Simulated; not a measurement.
# The vacancy V_C in MgB2C2 (Pnnm) at charge +2, part 2 of 2

Aim: the structure, spin and electronic states of V_C in MgB2C2 (Pnnm) with charge +2. The model is a cell of 80 host atoms with 1 C taken out.

Plane-wave PAW DFT, PBEsol; relaxation and single points of a defect supercell at fixed charge in a uniform background.

So far: The starting structure; Geometry, PBEsol.

## Step 3: Single point

Level of this step: plane-wave PAW DFT, PBEsol; single point of a charged defect supercell on the structure relaxed with PBEsol.

The relaxed structure is kept and the sampling changed to a 2×2×2 shifted mesh. This run also reports how far each state near the gap is spread.

The sampling is now a 2×2×2 shifted mesh.

File qp2.point/input.yaml:

```yaml
crystal:
  checkpoint: "../qp2.relax.run"
  host: checkpoint
total_charge: 2
basis:
  ecutwfc: 420
  xc_grid: 2
hamiltonian:
  xc: pbesol
kpoints:
  mp_grid: { grid: [2, 2, 2], shift: [0.5, 0.5, 0.5] }
scf:
  occupations: { method: fermi_dirac, width: 0.01 }
  max_iter: 60
output:
  forces: true
  eigenvalues: true
  charged_corrections:
    epsilon: [10.49, 6.47, 9.37]
    static_epsilon: [15.98, 10.31, 13.23]
    defect_position: [0.497092, 0.282568, 0.625]
  eigenstates: { localisation: true }
  populations: true
  band_densities: [{ bands: [v1, v1] }, { bands: [c1, c1] }]
  write_density: true
  write_potential: true
  volumetric_format: npy
checkpoint:
  read: "../qp2.relax.run"
  write: "../qp2.point.run"
  compress: false
  write_wavefunctions: false
  write_every: 100000
```

Command:

```sh
$ dft run input.yaml --threads 4 --pin off --max-ram 6594MiB --backend cpu --events-out ev --progress --plain --runs-dir out
```

Numbers of over 12 decimals in the logs are rounded to 6 here.

Log:

```text
[...]
crystal.checkpoint: the structure is that of <dir>, a `relax` run, at its step 10: its result, under pbesol at a charge of 2 e; 79 atoms read, 0 with a starting moment; crystal.structure_sha256 for this input is
[...]
Crystal: 79 atoms, lattice volume = 732.606 Å³
Basis set: ecut = 420 eV, 14317 PW (Γ), exchange–correlation on 120×120×150 points (8 copies of the dense FFT grid, shifted against one another)
Bands: 268, of which v1, the nominal top of the filled ones, is band 189 counted from 1 (188 counted from 0)
Symmetry: 1 space group operations
[...]
k-points: 4 of 8 (time reversal used)
[...]
iter 1 solved again at ethr=3.57e-5 eV; its pass at ethr=3.10e-3 eV (dr2=1.35e-1 eV) is discarded
[...]
SCF iter   7: F=-43150.061194 eV  HF=-43150.061194 eV  |F-HF|=2.63e-9  |Δ(HF+E_count)|=   8.59e-8  Δρ=1.10e-6  dr2=1.06e-8  ethr=2.65e-11  ⟨swp⟩=16.2  Hψ=8451  notcnv=0
SCF 1 converged in 7 iterations: F = -43150.061194 eV  dr2 = 1.06e-8
[...]
SCF converged after 7 iterations
Free energy (F): -43150.061194 eV
[...]
Internal energy: -43150.061194 eV  (E = F + TS)
E sigma→0 (E₀):  -43150.061194 eV
Fermi energy:    8.254184 eV
[...]
--- Forces (eV/Å), atoms counted from 1 ---
  atom   1  Mg     0.00559177    -0.04628212    -0.00041750
  atom   2  Mg    -0.01733439    -0.06730973    -0.00043854
  [... 39 atoms left out ...]
  atom  42  Mg     0.01340185    -0.09004745     0.00143444
  [... 1 atom left out ...]
  atom  44  Mg    -0.01479703     0.10537127    -0.03313123
  atom  45  B      0.00652855    -0.02197883    -0.00009016
  [... 6 atoms left out ...]
  atom  52  B     -0.01846721     0.05037148    -0.20108166
  [... 3 atoms left out ...]
  atom  56  C      0.09441857     0.04219238     0.00929134
  atom  57  C      0.05813307    -0.00536023     0.19904698
  [... 5 atoms left out ...]
  atom  63  Mg    -0.01435414     0.10489749     0.03389316
  [... 7 atoms left out ...]
  atom  71  B     -0.01770986     0.04883406     0.19864027
  [... 4 atoms left out ...]
  atom  76  C      0.09395080     0.04231159    -0.01069006
  atom  77  C      0.05894550    -0.00607165    -0.19713409
  [... 2 atoms left out ...]
  max |Σ_I F_I| component: 1.28e-4 eV/Å
[...]
F Makov-Payne    = n/a  (the rows are of the electrons' constant alone; dft place-levels tells what screens the charge)
[...]
--- Band table (eV) ---
[...]
[... further k-points left out ...]
--- Löwdin populations: 79 sites ---
  site symbol       q [e]
     0     Mg      8.3015
     1     Mg      8.3021
  [... 39 atoms left out ...]
    41     Mg      8.3393
  [... 1 atom left out ...]
    43     Mg      8.3378
    44      B      3.2589
  [... 6 atoms left out ...]
    51      B      3.1398
  [... 3 atoms left out ...]
    55      C      4.5809
    56      C      4.5960
  [... 5 atoms left out ...]
    62     Mg      8.3378
  [... 7 atoms left out ...]
    70      B      3.1396
  [... 4 atoms left out ...]
    75      C      4.5810
    76      C      4.5960
  [... 2 atoms left out ...]
  spilling = 0.005061 (of n_electrons = 378.000000)
--- Band densities, each state counted as filled ---
  window                                       electrons  max residual (eV)  cut levels
  bands: [v1, v1]                               2.000000             1.7e-9           0
  bands: [c1, c1]                               2.000000             2.5e-4           0
```

Wall time 62 s (4 threads of Arm Neoverse V2, shared host); peak memory 3.6 GiB.

Under PBEsol at a 2×2×2 shifted mesh the largest force component on this structure is 0.32 eV/Å, so it isn't at rest in these settings.

From eigenstates.tsv, first k-point; energies on the run's zero. The participation number counts the atoms that a state is spread over, of 79; bands count from 0.

```csv
spin,band,energy (eV),occupation,participation,largest share on,share
both,183,7.059,2.00,39.9,C14,0.07
both,184,7.111,2.00,33.6,C33,0.08
both,185,7.167,2.00,38.2,C16,0.06
both,186,7.293,2.00,34.1,B45,0.09
both,187,7.519,2.00,32.7,C13,0.04
both,188,7.668,2.00,47.4,C14,0.04
both,189,9.026,0.00,27.2,B45,0.11
both,190,9.281,0.00,32.5,B45,0.08
both,191,9.371,0.00,45.1,B65,0.04
both,192,9.634,0.00,46.0,B26,0.05
both,193,9.741,0.00,47.2,B11,0.05
```

Under PBEsol at the first k-point of a 2×2×2 shifted mesh, the highest filled state is spread over 47 of 79 atoms, and the lowest empty one, 1.36 eV above it, is spread over 27 of 79 atoms.

Löwdin populations of the atoms near the centre, and their excess over far atoms of the same element, which can also hold differences between inequivalent host sites (the log counts sites from 0):

```
atom  distance from the centre (Å)  electrons  excess
 B45                          1.67      3.259   0.140
 B71                          1.79      3.140   0.020
 B52                          1.79      3.140   0.021
Mg63                          2.34      8.338   0.036
Mg44                          2.34      8.338   0.036
Mg42                          2.38      8.339   0.037
 C76                          2.70      4.581  -0.043
 C56                          2.70      4.581  -0.043
```

Smooth density of the highest filled band in the ab plane at fractional z = 0.625, through the centre, with atoms of Mg and B and C within 0.45 Å of it.

Ten steps, logarithmic in the rise over the least value, from '0' (-0.01 × 1e-2 Å⁻³) to '9' (4.96 × 1e-2 Å⁻³), each cell a mean:
```
222112320111210013543222
211012220111100001224432
311011111121000000135554
421101112444200000124566
521000113577421111112456
642000013689744321111234
653100002468886532110124
442100000235998753210013
221000000135798864311011
110011001234677755421111
100122212344555446630112
200134433444443346630112
100135535555442235530111
100024436655442112320000
211001136665543211110012
432100024555554321112345
753100013455554322112468
964210012345555432122469
864211101234555432112347
986422111123444432112347
887643321112333321011346
777644421011222100111245
565534530010010002222234
444214430111100013443223
```
Columns run along a (8.5 Å), rows up along b (8.5 Å). Atoms in or near the plane, at fractional coordinates: Mg at (0.00, 0.50), Mg at (0.50, 0.00), B at (0.30, 0.44), B at (0.81, 0.92), B at (0.20, 0.08), B at (0.69, 0.58), C at (0.00, 0.21), C at (0.50, 0.72), C at (0.00, 0.78).

Smooth density of the lowest empty band in the ab plane at fractional z = 0.625, through the centre, with atoms of Mg and B and C within 0.45 Å of it.

Ten steps, logarithmic in the rise over the least value, from '_' (0.00 Å⁻³) to '@' (0.12 Å⁻³), each cell a mean:
```
..________......______::==..::------==####++--::
::....________________..::..::--==++**++++==::::
==--::..______________..::::::--==**####**--::==
**==--::..__________..::::::::--==++**####**++**
**++--::....________..------::::--====++++++++**
**==::::....______..::--++++--::::----------==**
**++::__......__..::==++++++==--------::::::--++
++++--____........::==++++==========--::::..::==
====--..__::----------====------==++==--::::::--
::--::....--==++++++====--::------====--::::..::
......__..==**####****++==::::====--::::::::..__
________..==##%%%%####**++==::--====::____..__..
..__..::--==**%%@@%%####**++==::::--::..______..
____::--++##%%##************++--::......________
____..--++##@@@@%%==--==++++++==--..____________
..____::==**%%@@@@##--..--==++==--::..______....
::..__..--++##%%%%##**--..::======--::______..::
----..__::==**########++--..::------::......::::
====::....--==**######**++--..::--::::....::--==
------::..::--++**######**==::........____..--==
::::::::::::::--++****##**++--..__________..::::
..__..........::--==++++++++--..__..::::::::....
______..::....__..::--..::--::____::==++==--::..
________..::::..____..==--::______::++****++--..
```
Columns run along a (8.5 Å), rows up along b (8.5 Å). Atoms in or near the plane, at fractional coordinates: Mg at (0.00, 0.50), Mg at (0.50, 0.00), B at (0.30, 0.44), B at (0.81, 0.92), B at (0.20, 0.08), B at (0.69, 0.58), C at (0.00, 0.21), C at (0.50, 0.72), C at (0.00, 0.78).

Electrostatic potential energy in the ab plane at fractional z = 0.625, through the centre, with atoms of Mg and B and C within 0.45 Å of it. With pseudopotentials it is smooth inside the atoms' cores, unlike the true potential.

Ten even steps from '0' (-58 eV) to '9' (12 eV), each cell a mean:
```
999998899972016897325899
999999999987557897301689
999999999998888998622588
589999999999999999876764
059999999987899999999850
038999999951279999999971
458999999960038999999997
889999999984137888999999
999999999998667535899988
789999999999998301699877
368999899999998621488741
037997568999999865689840
016886215899999998899861
347897202799999999999986
878998633799999999999998
999999877899999999999999
899999999999999999999987
379999999999999999999962
038999999999999999999960
137888999999999999999984
667535899888899999999998
998401589876789999999999
999621489841268999999999
999875689840027998778999
```
Columns run along a (8.5 Å; values clipped at the 3rd and 97th percentile), rows up along b (8.5 Å). Atoms in or near the plane, at fractional coordinates: Mg at (0.00, 0.50), Mg at (0.50, 0.00), B at (0.30, 0.44), B at (0.81, 0.92), B at (0.20, 0.08), B at (0.69, 0.58), C at (0.00, 0.21), C at (0.50, 0.72), C at (0.00, 0.78).

From the caveats of place-levels on the PBEsol run of this state at a 2×2×2 shifted mesh, each cut to its opening words:

- charge +2: how wide its charge is, is not read beside other atoms or cores, and a band state would take no correction
- charge +2: the host's ions (past the first shell or, of a walk that freed a part, those that it held) aren't shown at rest: they stand up to 0.071 Å off their sites, 0.65 [...]
- charge +2: the far atoms show a dipole or second moment of the defect's charge, for which the correction takes or leaves out 0.075 eV: further moments aren't read, and [...]
- charge +2: its sublattices stand up to 0.0260 Å off the host's, which by the two runs' forces adds about -0.03 eV to its energy against the host's, and moves the band [...]
- charge +2: its displacements don't fall off away from the defect: farther atoms stand 0.023 Å off the host's places

## Step 4: Outcome

```json
{
  "charge": "+2",
  "total moment": "none, the run has no spin polarisation",
  "energy gained in the first finished relaxation of this state as set up": "2.82 eV, from the randomly displaced start",
  "largest displacement from the ideal sites": "0.21 Å",
  "atoms nearest to the centre": "B 1.67, B 1.79, B 1.79, Mg 2.34, Mg 2.34, Mg 2.38 Å",
  "correction by place-levels, image charge and alignment (PBEsol)": "0.42 eV",
  "highest filled state at the first k-point": "spread over 47 of 79 atoms",
  "lowest empty state at the first k-point": "1.36 eV above it, spread over 27 of 79 atoms"
}
```

At charge +2 the cell relaxes by 2.82 eV from its start (a figure that depends in part on that start) in its first finished relaxation; after the last one (PBEsol) atoms stand up to 0.21 Å from the ideal sites; at the first k-point the highest filled state is spread over 47 of 79 atoms and the lowest empty one lies 1.36 eV above it. place-levels (PBEsol) holds charge +2 at 0 μB, and puts (+3/+2) at -0.03 eV (with band filling) and (+2/+1) at 0.32 eV above the valence top, with a gap of 1.27 eV. The energy fell by 2.820 eV from the randomly displaced start; against the sites as typed, B71 ends farthest off, by 0.21 Å, once the mean shift is taken out. Limits: the images are only 8.5 Å apart; PBEsol makes the gap too small and tends to spread out bound carriers; force components of up to 0.32 eV/Å remain in a run at the final settings.

[Logs are printed without paths, hosts, clocks, repeated set-up lines and the standing remarks that a program may print on its own settings, such as how far it seeks lower states.]

[Hosts, paths, dates, database ids (printed as entryN), source tags and the programs' standing remarks are cut or masked in the printed files.]

[A defect's name tells the site on which it was built; relaxed atoms can leave that site.]

[For some hosts the program warned that the k-mesh of the response run may be too coarse for force constants and the static dielectric constant; such warnings are not shown here.]
